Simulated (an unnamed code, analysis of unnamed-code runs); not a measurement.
## Zr_Sr in monolayer SrBi2O4: energy, spin and levels

Question: what does Zr_Sr cost in monolayer SrBi2O4, which spin state does it take, and where do its states lie against the vacuum level? Model: a cell of 84 host atoms with 1 Sr taken out and 1 Zr put in, with vacuum above and below.

Method: plane-wave PAW DFT, PBE; supercells relaxed in a periodic cell with vacuum, the primitive cell and the final single points with the Coulomb interaction cut along the normal, in the unnamed code.

Most raw output is cut from this account.

## (1) The starting structure

The cell holds 84 atoms: 11 Sr, 24 Bi, 48 O and 1 Zr. Cell: a = 13.082 Å, b = 13.117 Å, c = 40.000 Å, α = 90.0°, β = 90.0°, γ = 90.0°. It derives from SrBi2O4 (SrBi2O4 monolayer (from C2/m)), repeated 2×3×1. Vacuum lies along c. Nearest the centre at fractional (0.500, 0.667, 0.494): Zr71 at 0.09 Å, O37 at 2.53 Å, O78 at 2.56 Å, O41 at 2.63 Å, O27 at 2.63 Å, O82 at 2.71 Å, O68 at 2.71 Å, O77 at 2.76 Å.

The cell's shortest repeat is 13.1 Å.

## (2) The perfect sheet

One layer is cut from the bulk crystal and relaxed, atoms and in-plane cell, with the Coulomb interaction cut along the normal so that the layer doesn't feel its images.

Contents of cell/input.yaml:

```yaml
crystal:
  lattice:
    - [6.209386, 0.0, 0.0]
    - [0.0, 4.339061, 0.0]
    - [0.0, 0.0, 30.637225]
  atoms:
    - { symbol: Sr, position: [0.0, 0.0, 0.4926087] }
    - { symbol: Sr, position: [0.5200311, 0.5, 0.5073913] }
    - { symbol: Bi, position: [0.5870242, 0.0, 0.6083196] }
    - { symbol: Bi, position: [0.3871836, 0.0, 0.4031004] }
    - { symbol: Bi, position: [0.9330069, 0.5, 0.3916804] }
    - { symbol: Bi, position: [0.1328475, 0.5, 0.5968996] }
    - { symbol: O, position: [0.038116, 0.0, 0.4003282] }
    - { symbol: O, position: [0.387479, 0.0, 0.4692759] }
    - { symbol: O, position: [0.6890299, 0.0, 0.5447634] }
    - { symbol: O, position: [0.2413504, 0.0, 0.6017174] }
    - { symbol: O, position: [0.4819151, 0.5, 0.5996718] }
    - { symbol: O, position: [0.1325521, 0.5, 0.5307241] }
    - { symbol: O, position: [0.8310012, 0.5, 0.4552366] }
    - { symbol: O, position: [0.2786807, 0.5, 0.3982826] }
  periodic: [true, true, false]
basis:
  ecutwfc: 420
  xc_grid: 2
hamiltonian:
  xc: pbe
kpoints:
  mp_grid: { grid: [6, 8, 1] }
scf:
  occupations: { method: fermi_dirac, width: 0.02 }
  max_iter: 100
relax:
  f_tol: 0.005
  max_steps: 60
  cell: {}
output:
  forces: true
checkpoint:
  write: "../cell.run"
  compress: false
  write_wavefunctions: false
  write_every: 100000
```

On the command line:

```bash
$ dft run input.yaml --threads 4 --pin off --max-ram 13189MiB --backend cpu --events-out ev --progress --plain --runs-dir out
```

It took 9 min on 4 threads of Arm Neoverse V1, shared host; peak memory 2.7 GiB; 35 min of CPU time.

The in-plane vectors went from 6.209 and 4.339 Å, as in the bulk, to 6.541 and 4.372 Å; the layer is 6.46 Å thick between its outer atoms.

## (3) Does the sheet stay flat and symmetric?

The defect-free supercell is relaxed from atoms displaced by 0.08 Å at random. A buckling or a charge-density wave of the sheet itself would otherwise be counted to the defect.

Contents of pristine.relax/input.yaml:

```yaml
crystal:
  lattice:
    - [13.0820076846, 0.0, 0.0]
    - [0.0, 13.116651248, 0.0]
    - [0.0, 0.0, 18.0]
  atoms:
    - { symbol: Sr, position: [0.0024236403, 0.0, 0.4920954138] }
    - { symbol: Sr, position: [0.2575919097, 0.1666666667, 0.5079045862] }
    - { symbol: Bi, position: [0.3063162174, 0.0, 0.6790399079] }
    - { symbol: Bi, position: [0.1704063032, 0.0, 0.3286634101] }
[... 74 atom lines left out ...]
    - { symbol: O, position: [0.8419298213, 0.6666666667, 0.568476035] }
    - { symbol: O, position: [0.640990413, 0.6666666667, 0.6793727895] }
    - { symbol: O, position: [0.7558457196, 0.8333333333, 0.6658064048] }
    - { symbol: O, position: [0.5745214248, 0.8333333333, 0.558565486] }
    - { symbol: O, position: [0.9180857287, 0.8333333333, 0.431523965] }
    - { symbol: O, position: [0.619025137, 0.8333333333, 0.3206272105] }
basis:
  ecutwfc: 420
  xc_grid: 2
hamiltonian:
  xc: pbe
kpoints:
  mp_grid: { grid: [1, 1, 1] }
scf:
  occupations: { method: fermi_dirac, width: 0.01 }
  max_iter: 100
output:
  forces: true
relax:
  f_tol: 0.015
  max_steps: 100
  random_displacement: { amplitude: 0.08, seed: 8590 }
```

Elapsed: 2.6 min, on 4 threads; peak memory 3.9 GiB; 10 min of CPU time.

At the zone centre alone the symmetric supercell lies within 5 meV an atom of the primitive cell's dense mesh.

It ends 0.020 eV below the symmetric cell, so the symmetric sheet is kept as the host.

## (4) Band edges against the vacuum level

With the interaction cut along the normal, the potential far from the sheet is the zero of energy, so band edges and defect states of different cells share one scale, as long as a cell has no dipole along the normal.

Contents of host/input.yaml:

```yaml
crystal:
  lattice:
    - [6.5410038423, 0.0, 0.0]
    - [0.0, 4.3722170827, 0.0]
    - [0.0, 0.0, 40.0]
  atoms:
    - { symbol: Sr, position: [0.0048472805, 0.0, 0.4964429362] }
    - { symbol: Sr, position: [0.5151838195, 0.5, 0.5035570638] }
    - { symbol: Bi, position: [0.6126324348, 0.0, 0.5805679586] }
    - { symbol: Bi, position: [0.3408126064, 0.0, 0.4228985345] }
    - { symbol: Bi, position: [0.9073986652, 0.5, 0.4194320414] }
    - { symbol: Bi, position: [0.1792184936, 0.5, 0.5771014655] }
    - { symbol: O, position: [0.0083396607, 0.0, 0.4253871178] }
    - { symbol: O, position: [0.3709882503, 0.0, 0.4736455313] }
    - { symbol: O, position: [0.6838596427, 0.0, 0.5308142158] }
    - { symbol: O, position: [0.2819808259, 0.0, 0.5807177553] }
    - { symbol: O, position: [0.5116914393, 0.5, 0.5746128822] }
    - { symbol: O, position: [0.1490428497, 0.5, 0.5263544687] }
    - { symbol: O, position: [0.8361714573, 0.5, 0.4691857842] }
    - { symbol: O, position: [0.2380502741, 0.5, 0.4192822447] }
  periodic: [true, true, false]
basis:
  ecutwfc: 420
  xc_grid: 2
hamiltonian:
  xc: pbe
kpoints:
  mp_grid: { grid: [2, 3, 1] }
  band_path: { path: [VBM, CBM], npoints: 1 }
scf:
  occupations: { method: fixed }
  max_iter: 100
output:
  forces: true
  eigenvalues: true
  write_potential: true
  volumetric_format: npy
```

Elapsed: 60 s, on 4 threads; peak memory 2.3 GiB; 3.9 min of CPU time.

The band edges were searched for over the zone, on the density of this mesh. The valence top lies 4.74 eV and the conduction bottom 1.93 eV below the vacuum level: a gap of 2.81 eV.

## (5) Relaxing the neutral defect

Atoms start from random displacements, so no symmetry is imposed. The relaxation runs in a plain periodic cell, 20 Å high against 40 Å with the cut-off, with 14 Å between the perfect sheet and its image; that is cheaper, but a defect with a dipole feels the field of its images there.

Contents of q0.relax_smeared/input.yaml:

```yaml
crystal:
  lattice:
    - [13.08200768, 0.0, 0.0]
    - [0.0, 13.11665125, 0.0]
    - [0.0, 0.0, 20.0]
  atoms:
    - { symbol: Sr, position: [0.00242364, 0.0, 0.49288587] }
    - { symbol: Sr, position: [0.25759191, 0.16666667, 0.50711413] }
    - { symbol: Bi, position: [0.30631622, 0.0, 0.66113592] }
    - { symbol: Bi, position: [0.1704063, 0.0, 0.34579707] }
    - { symbol: Bi, position: [0.45369933, 0.16666667, 0.33886408] }
    - { symbol: Bi, position: [0.08960925, 0.16666667, 0.65420293] }
    - { symbol: O, position: [0.00416983, 0.0, 0.35077424] }
    - { symbol: O, position: [0.18549413, 0.0, 0.44729106] }
[... 72 atom lines left out ...]
    - { symbol: O, position: [0.75584572, 0.83333333, 0.64922576] }
    - { symbol: O, position: [0.57452142, 0.83333333, 0.55270894] }
    - { symbol: O, position: [0.91808573, 0.83333333, 0.43837157] }
    - { symbol: O, position: [0.61902514, 0.83333333, 0.33856449] }
basis:
  ecutwfc: 420
  xc_grid: 2
hamiltonian:
  xc: pbe
kpoints:
  mp_grid: { grid: [1, 1, 1] }
scf:
  occupations: { method: fermi_dirac, width: 0.01 }
  max_iter: 100
output:
  forces: true
relax:
  f_tol: 0.02
  max_steps: 80
  random_displacement: { amplitude: 0.05, seed: 8540 }
```

Run time: 24 min. Hardware: 4 threads; peak memory 4.3 GiB; 1.5 h of CPU time.

In the next tables energies count from the displaced start, and moves from the positions in the input.

Step by step (22 of 40):

```csv
step,energy less that of the first step (eV),largest force component (eV/Å)
1,0.0000,2.2722
3,-3.7198,0.8880
5,-4.6166,0.7268
7,-4.9743,0.4515
8,-5.0855,0.2524
10,-5.0345,0.4460
12,-5.1896,0.1062
14,-5.1212,0.2848
16,-5.2065,0.0858
18,-5.2134,0.0586
20,-5.2192,0.0718
21,-5.2267,0.1341
23,-5.2638,0.1752
25,-5.3314,0.4555
27,-5.3347,0.5664
29,-5.4611,0.1143
31,-5.5236,0.1454
33,-5.5439,0.1028
34,-5.5444,0.1592
36,-5.5588,0.0230
38,-5.5612,0.0156
40,-5.5619,0.0162
```

Relaxation steps 10, 14, 22, 27, 37 were tried and not accepted.

The atoms that moved most (Å, from the sites as typed, ahead of the random displacement):

```csv
atom,dx,dy,dz,length
O38,-1.042,0.012,-0.554,1.180
O77,0.052,-0.010,-0.730,0.732
O82,-0.062,-0.717,0.093,0.725
O41,0.227,-0.646,0.063,0.688
O52,-0.151,0.043,-0.542,0.565
O78,-0.535,-0.059,-0.046,0.540
O27,0.234,0.480,0.052,0.536
O80,0.129,-0.013,0.513,0.529
```

The atoms nearest to the centre after the run:

```csv
atom,distance (Å)
Zr71,0.257
O41,1.993
O78,2.084
O27,2.125
O37,2.184
O82,2.211
O68,2.351
O77,3.488
```

All neutral relaxations:

```csv
moment (μB),filling,outcome,structures computed,largest displacement from the input (Å),added thickness (Å),time
0,fixed,not converged,-,-,-,4.5 min
0,smeared,converged,40,1.18,1.00,24 min
```

With the common shift of the atoms taken out, the largest displacement is 1.18 Å, and the sheet with its defect is 1.00 Å thicker than the perfect one.

## (6) Energies and states on the vacuum scale

Single points with the cut-off give energies without the images along the normal, and levels against the vacuum; the images in the plane remain.

The cell differs from the one that the last finished run ended in (c 20.000 → 40.000 Å).

Contents of q0.point.pbe/input.yaml:

```yaml
crystal:
  lattice:
    - [13.08200768, 0.0, 0.0]
    - [0.0, 13.11665125, 0.0]
    - [0.0, 0.0, 40.0]
  atoms:
    - { symbol: Sr, position: [0.00390599, 0.00225168, 0.49674887] }
    - { symbol: Sr, position: [0.2583006, 0.16851296, 0.50391352] }
[... 24 atom lines left out ...]
    - { symbol: O, position: [0.43597627, 0.53667548, 0.47051534] }
[... 9 atom lines left out ...]
    - { symbol: O, position: [0.36968163, 0.66479471, 0.52847057] }
[... 3 atom lines left out ...]
    - { symbol: O, position: [0.43548858, 0.78414381, 0.47080949] }
[... 29 atom lines left out ...]
    - { symbol: Zr, position: [0.50402599, 0.66188885, 0.50041837] }
[... 6 atom lines left out ...]
    - { symbol: O, position: [0.6446208, 0.66226259, 0.47254434] }
[... 3 atom lines left out ...]
    - { symbol: O, position: [0.56977609, 0.77876396, 0.52872818] }
[... 1 atom line left out ...]
    - { symbol: O, position: [0.61950076, 0.83131285, 0.4198717] }
  periodic: [true, true, false]
basis:
  ecutwfc: 420
  xc_grid: 2
hamiltonian:
  xc: pbe
kpoints:
  mp_grid: { grid: [1, 1, 1] }
scf:
  occupations: { method: fermi_dirac, width: 0.01 }
  max_iter: 100
output:
  forces: true
  eigenvalues: true
  eigenstates: { localisation: true }
  populations: true
checkpoint:
  write: "../q0.point.pbe.run"
  compress: false
  write_wavefunctions: false
  write_every: 100000
```

Elapsed: 2.6 min, on 4 threads; peak memory 8.3 GiB; 10 min of CPU time.

With the cut-off the largest force on the relaxed structure is 0.036 eV/Å, so the structure stays at rest.

States next to the filling edge at the first k-point, on the run's own zero (eigenstates.tsv). The participation number counts the atoms that a state is spread over, of 84; bands count from 0.

```csv
spin,band,energy (eV),occupation,participation,largest share on,share
both,379,-4.840,2.00,17.3,O67,0.12
both,380,-4.790,2.00,28.3,O26,0.08
both,381,-4.756,2.00,19.9,O51,0.11
both,382,-4.572,2.00,6.4,O38,0.33
both,383,-4.537,2.00,9.2,O38,0.23
both,384,-3.062,2.00,5.9,Bi31,0.32
both,385,-2.119,0.00,29.1,Bi46,0.05
both,386,-1.953,0.00,37.2,Bi31,0.08
both,387,-1.903,0.00,31.2,Bi31,0.11
both,388,-1.873,0.00,25.9,Bi19,0.07
both,389,-1.679,0.00,24.3,Bi62,0.09
```

Under PBE at the zone centre alone, the highest filled state is spread over 6 of 84 atoms, and the lowest empty one, 0.94 eV above it, is spread over 29 of 84 atoms.

Löwdin populations of the atoms near the centre, and their excess over far atoms of the same element, which can also hold differences between inequivalent host sites (the log counts sites from 0):

```csv
atom,distance from the centre (Å),electrons,excess
Zr71,0.26,10.556,-
O41,1.99,6.861,-0.079
O78,2.08,6.848,-0.091
O27,2.13,6.883,-0.056
O37,2.18,6.837,-0.103
O82,2.21,6.828,-0.112
O68,2.35,6.876,-0.063
O77,3.49,6.826,-0.114
```

Formation energy from total energies, with Sr (fcc) and Zr (hcp) as references:

```csv
total moment (μB),formation energy (eV)
0,0.02
```

Levels in the gap that spread over about a quarter of the atoms at most (wider ones, and those within about 0.1 eV of an edge, are left out):

```csv
spin,occupation,above the perfect sheet's valence top (eV),atoms it spreads over
both,2.00,0.17,6.4
both,2.00,0.21,9.2
both,2.00,1.68,5.9
```

## (7) Summary of results

| Quantity | Value |
| --- | --- |
| valence top of the perfect sheet below vacuum | 4.74 eV |
| gap of the perfect sheet (PBE) | 2.81 eV |
| largest displacement, common shift taken out | 1.18 Å |
| atoms nearest to the centre | Zr 0.26, O 1.99, O 2.08, O 2.13, O 2.18, O 2.21 Å |
| formation energy, elements as references (PBE) | 0.02 eV |
| moment of the lowest state among those obtained | 0 μB |
| levels over 0.1 eV inside the gap, on about a quarter of the atoms or fewer | 3 |
| further levels over 0.1 eV inside the gap, spread wider | 1 |

Under PBE the neutral defect costs 0.02 eV against the perfect sheet and the elements' reference phases, without spin polarisation, the only state obtained. 3 localised Kohn–Sham levels lie inside the gap, counting those on about a quarter of the atoms or fewer and clear of the band edges; the highest filled one is 1.68 eV above the valence top. 1 more level lies inside the gap, spread over more atoms. What this leaves open: the images lie 13.1 Å apart in the plane; semilocal functionals make the gap too small and spread bound carriers; Kohn–Sham levels are not transition levels, and excitons, strong in sheets, are left out; spin–orbit coupling, which matters for the heavy atoms here, is left out; a free-standing sheet, no substrate.

[Logs are printed without paths, hosts, clocks, repeated set-up lines and the standing remarks that a program may print on its own settings, such as how far it seeks lower states.]

[Hosts, paths, dates, database ids (printed as entryN), source tags and the programs' standing remarks are cut or masked in the printed files.]

[Maps of the electrostatic potential energy from the unnamed code leave out the sawtooth potential of an applied field or a dipole correction, so their vacuum need not be flat.]
